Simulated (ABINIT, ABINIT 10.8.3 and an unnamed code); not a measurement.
**CuCl (R3m): one GW calculation in two programs**

At matched settings, how closely do two programs agree for CuCl (R3m)?

Main program and level: ABINIT 10.8.3 and the unnamed code; LDA and many-body steps on it, plane waves.

This is a report of a sequence of runs, with most program output left out.

In doubt: a PseudoDojo file used here is known to give poor structures and forces, which bears on pressures, cells, forces and phonons.

**1. Starting point**

The structure is trigonal, space group R3m (No. 160). The conventional cell has a = 3.834 Å, b = 3.834 Å, c = 9.206 Å, α = 90.00°, β = 90.00°, γ = 120.00°. Cu has 4 Cl at 2.32 to 2.38 Å nearest. Nearest to Cl lie 4 Cu at 2.32 to 2.38 Å. Farther neighbours and most contacts between anions are not listed.

Coordinates:

```cif
data_structure
_symmetry_space_group_name_H-M 'P 1'
_symmetry_Int_Tables_number 1
_cell_length_a 3.7837
_cell_length_b 3.7837
_cell_length_c 3.7837
_cell_angle_alpha 60.886
_cell_angle_beta 60.886
_cell_angle_gamma 60.886
_cell_volume 39.07
loop_
_atom_site_label
_atom_site_type_symbol
_atom_site_fract_x
_atom_site_fract_y
_atom_site_fract_z
_atom_site_occupancy
Cu1 Cu 0.98729 0.98729 0.98729 1
Cl2 Cl 0.24571 0.24571 0.24571 1
```

The cell and positions are those that the Materials Project relaxed with its own functionals (PBE, PBE+U or r2SCAN), kept fixed. This is not the form that CuCl usually takes at ambient conditions.

**2. Empty states on the mesh, 4×4×4 mesh, 109 bands**

This step: ABINIT 10.8.3; DFT, LDA, plane waves, norm-conserving pseudopotentials.

The sums over transitions need many empty states on a uniform mesh; this step solves for them.

Contents of run.abi:

```
acell 3*1.0 Angstrom
rprim 
  1.917158992637 1.106872260478 3.068559507900
  -1.917158992637 1.106872260478 3.068559507900
  -0.000000000000 -2.213744520957 3.068559507900
ntypat 2
znucl 29 17
natom 2
typat 1 2
xred 
  0.987294000000 0.987294000000 0.987294000000
  0.245706000000 0.245706000000 0.245706000000
pp_dirpath "pseudos"
pseudos "Cu.upf, Cl.upf"
ecut 38
ngkpt 4 4 4
nshiftk 1
shiftk 0 0 0
kptopt 1
chksymbreak 0
irdden 1
istwfk *1
nband 109
prtvol 0
optdriver 6
gwr_task "HDIAGO"
paral_kgb 0
occopt 1
indata_prefix "in"
outdata_prefix "out"
tmpdata_prefix "tmp"
```

Run with:

```console
$ OMP_NUM_THREADS=1 mpirun -n 4 abinit run.abi > log
```

Hardware: 4 MPI ranks of Arm Neoverse V1, shared host.

This step gave:

- gap: 0.3953 eV
- k of the valence top: 0, 0, 0
- k of the conduction bottom: 0, 0, 0
- least direct gap: 0.3953 eV
- k points computed: 13
- lowest point of the top converged band, above the valence top: 89.1996 eV

On this mesh the gap is 0.395 eV.

The density comes from a self-consistent run that is not shown.

**3. Screening, 4×4×4 mesh, 49 bands, screening to 114.3 eV**

The RPA dielectric matrix is built and inverted for each q.

This step: RPA screening on LDA, plane waves, norm-conserving pseudopotentials.

Changes to run.abi since step 2:

```diff
@@ -20,10 +20,11 @@
 chksymbreak 0
-irdden 1
 istwfk *1
-nband 109
-prtvol 0
-optdriver 6
-gwr_task "HDIAGO"
-paral_kgb 0
 occopt 1
+irdwfk 1
+optdriver 3
+nband 49
+ecuteps 4.2
+inclvkb 2
+awtr 1
+symchi 1
 indata_prefix "in"
```

This step gave:

- ε∞ with local fields, on this mesh, along the program's q direction: 23.79
- the same without local fields: 24.33
- plasma frequency: 30.29 eV
- plane waves in the screening matrix: 113

Local fields lower ε∞ by 2 %. On a Γ-centred mesh this coarse the value itself is usually too large, while a short band sum pulls it down.

**4. ABINIT, norm-conserving, Godby-Needs plasmon pole**

The self-energy is evaluated for the states that the input lists, and the levels follow from it, in one-shot runs by the linearised quasiparticle equation.

This step: G0W0 on LDA, plane waves, norm-conserving pseudopotentials.

Changes to run.abi since step 3:

```diff
@@ -23,8 +23,15 @@
 irdwfk 1
-optdriver 3
+optdriver 4
 nband 49
+gwcalctyp 0
+ecutsigx 38
+symsigma 1
+nkptgw 1
+kptgw 
+  0.0000000000 0.0000000000 0.0000000000
+bdgw 
+  12 16
 ecuteps 4.2
-inclvkb 2
-awtr 1
-symchi 1
+irdscr 1
+ppmodel 1
 indata_prefix "in"
```

Hardware: 4 MPI ranks.

Numbers from this step:

```
G0W0 gap on the points computed              : 1.538 eV
starting gap on the mesh                     : 0.3953 eV
k of the valence top                         : 0, 0, 0
k of the conduction bottom                   : 0, 0, 0
Z at the valence top                         : 0.739
Z at the conduction bottom                   : 0.808
least direct G0W0 gap on the computed points : 1.538 eV
```

The gap on the mesh goes from 0.40 eV to 1.54 eV, a correction of +1.14 eV.

**5. The unnamed code, norm-conserving, Godby-Needs plasmon pole**

This step: unnamed code; G0W0 on LDA, plane waves, norm-conserving pseudopotentials.

Now the one-shot GW correction: screening in the RPA, then the self-energy of the levels asked for.

Contents of input.yaml:

```yaml
crystal:
  lattice:
    - [1.9171589926, 1.1068722605, 3.0685595079]
    - [-1.9171589926, 1.1068722605, 3.0685595079]
    - [0.0, -2.213744521, 3.0685595079]
  atoms:
    - { symbol: Cu, position: [0.987294, 0.987294, 0.987294] }
    - { symbol: Cl, position: [0.245706, 0.245706, 0.245706] }
kpoints:
  mp_grid: { grid: [4, 4, 4] }
hamiltonian:
  xc: lda
  pseudopotentials: { kind: nc, accuracy: standard }
scf:
  occupations: { method: fixed }
gw:
  n_empty_bands: 36
  ecut_chi: 114.29
  qp_bands: [v2, c2]
  qp_kpoints: [[0.0, 0.0, 0.0]]
  screening: { model: godby_needs }
  pair_densities: pseudo
  plasmon_pole_fit_frequency: 30.2917
basis:
  ecutwfc: 1034.03
```

Run with:

```console
$ dft run input.yaml --threads 4 --pin off --max-ram 7372MiB --backend cpu --events-out ev --progress --plain --runs-dir out
```

Run time: 5.7 s. Hardware: 4 threads; peak memory 0.37 GiB; 21 s of CPU time.

Numbers from this step:

```
G0W0 gap on the points computed : 1.599 eV
starting gap on the mesh        : 0.3886 eV
Z at the valence top            : 0.7404
Z at the conduction bottom      : 0.8052
k of the valence top            : 0, 0, 0
k of the conduction bottom      : 0, 0, 0
gap by the linearised equation  : 1.605 eV
```

Against G0W0 in ABINIT (4×4×4 mesh, 49 bands, screening to 114.3 eV, Godby-Needs plasmon pole), the gap moves by +0.061 eV.

**6. The unnamed code, norm-conserving, contour deformation**

Changes to input.yaml since step 5:

```diff
@@ -20,5 +20,4 @@
   qp_kpoints: [[0.0, 0.0, 0.0]]
-  screening: { model: godby_needs }
+  screening: { model: contour_deformation }
   pair_densities: pseudo
-  plasmon_pole_fit_frequency: 30.2917
 basis:
```

Run time: 6.7 s. Hardware: 4 threads; peak memory 0.37 GiB; 25 s of CPU time.

Numbers from this step:

```
G0W0 gap on the points computed : 1.304 eV
starting gap on the mesh        : 0.3886 eV
Z at the valence top            : 0.6005
Z at the conduction bottom      : 0.6612
k of the valence top            : 0, 0, 0
k of the conduction bottom      : 0, 0, 0
gap by the linearised equation  : 1.458 eV
```

Against G0W0 in ABINIT (4×4×4 mesh, 49 bands, screening to 114.3 eV, Godby-Needs plasmon pole), the gap moves by −0.234 eV.

**7. The runs together**

Times are wall times on the hardware named with each run, good to a factor of about two.

| run | mesh | bands | screening cutoff (eV) | DFT gap (eV) | gap on the mesh (eV) | direct (eV) | ε∞ used | time |
| --- | --- | --- | --- | --- | --- | --- | --- | --- |
| ABINIT, norm-conserving, Godby-Needs plasmon pole | 4×4×4 | 49 | 114.3 | 0.395 | 1.538 | 1.538 | 23.79 | - |
| unnamed code, norm-conserving, Godby-Needs plasmon pole | 4×4×4 | 49 | 114.29 | 0.389 | 1.599 | - | 26.16 | 5.7 s |
| unnamed code, norm-conserving, contour deformation | 4×4×4 | 49 | 114.29 | 0.389 | 1.304 | - | 26.16 | 6.7 s |

**8. Outcome**

| Quantity | Value |
| --- | --- |
| ABINIT, norm-conserving, Godby-Needs plasmon pole | 1.538 eV |
| unnamed code, norm-conserving, Godby-Needs plasmon pole | 1.599 eV |
| unnamed code, norm-conserving, contour deformation | 1.304 eV |
| known limits | not at the basis limit; mesh may overstate the screening; d shell near the gap, gap tends to lie low; coarse k mesh |

unnamed code, norm-conserving, Godby-Needs plasmon pole lies +0.061 eV from ABINIT, norm-conserving, Godby-Needs plasmon pole; the starts differ by −0.007 eV and the shifts by +0.067 eV. The unnamed code solves the quasiparticle equation for its root while ABINIT linearises it; linearised, the unnamed code gives 1.605 eV, +0.067 eV from ABINIT. The unnamed code, norm-conserving, contour deformation lies −0.234 eV from ABINIT, norm-conserving, Godby-Needs plasmon pole; the starts differ by −0.007 eV and the shifts by −0.228 eV. The unnamed code solves the quasiparticle equation for its root while ABINIT linearises it; linearised, the unnamed code gives 1.458 eV, −0.080 eV from ABINIT. The unnamed code builds its density on the GW mesh itself and its time holds the whole chain; ABINIT read a density from a denser mesh. Bands and cutoff are finite, so the gap is not at the basis limit. The miss can reach some tenths of an eV and take either sign; the mesh is an error of its own. In the G0W0 runs levels were corrected at 1 k point alone, so a gap called «on the mesh» is the least over those, and an edge elsewhere would be missed. The 4×4×4 mesh is coarse for this cell (its supercell is 15 Å along the shortest edge). The RPA ε∞ on it, from the LDA start, is 15.01 and 31.74; such meshes misread the long-range screening, most where the gap is narrow. For the LDA start: The RPA ε∞ on this mesh reaches over 25; with a narrow direct gap a coarse mesh can overstate it, and the correction is then too small. A d shell, filled or nearly so, lies near the gap. One-shot GW converges very slowly in bands there, not always from below, and on a semilocal start the gap tends to come out low; starts rich in exact exchange can overshoot instead. The program marks a band-edge row as in doubt, so the gap is less sure than its digits.

[Paths, hosts, dates, memory and timing lines, banners, echoed tables and standing remarks are left out of the program output.]

[Logs are printed without paths, hosts, clocks, repeated set-up lines and the standing remarks that a program may print on its own settings, such as how far it seeks lower states.]

[Runs of the session that timed out or met a known fault of the program may be left out.]

[Hosts, paths, dates, database ids (printed as entryN), source tags and the programs' standing remarks are cut or masked in the printed files.]

[G0W0 gaps are taken among the corrected bands and points alone; a level outside them can change the order at an edge.]

[Where the unnamed code stands beside ABINIT at settings called matched, ABINIT's density can come from a denser mesh and the files from another edition; pairs whose starting gaps differed by over 0.03 eV were left out, so agreement reads better than it is.]
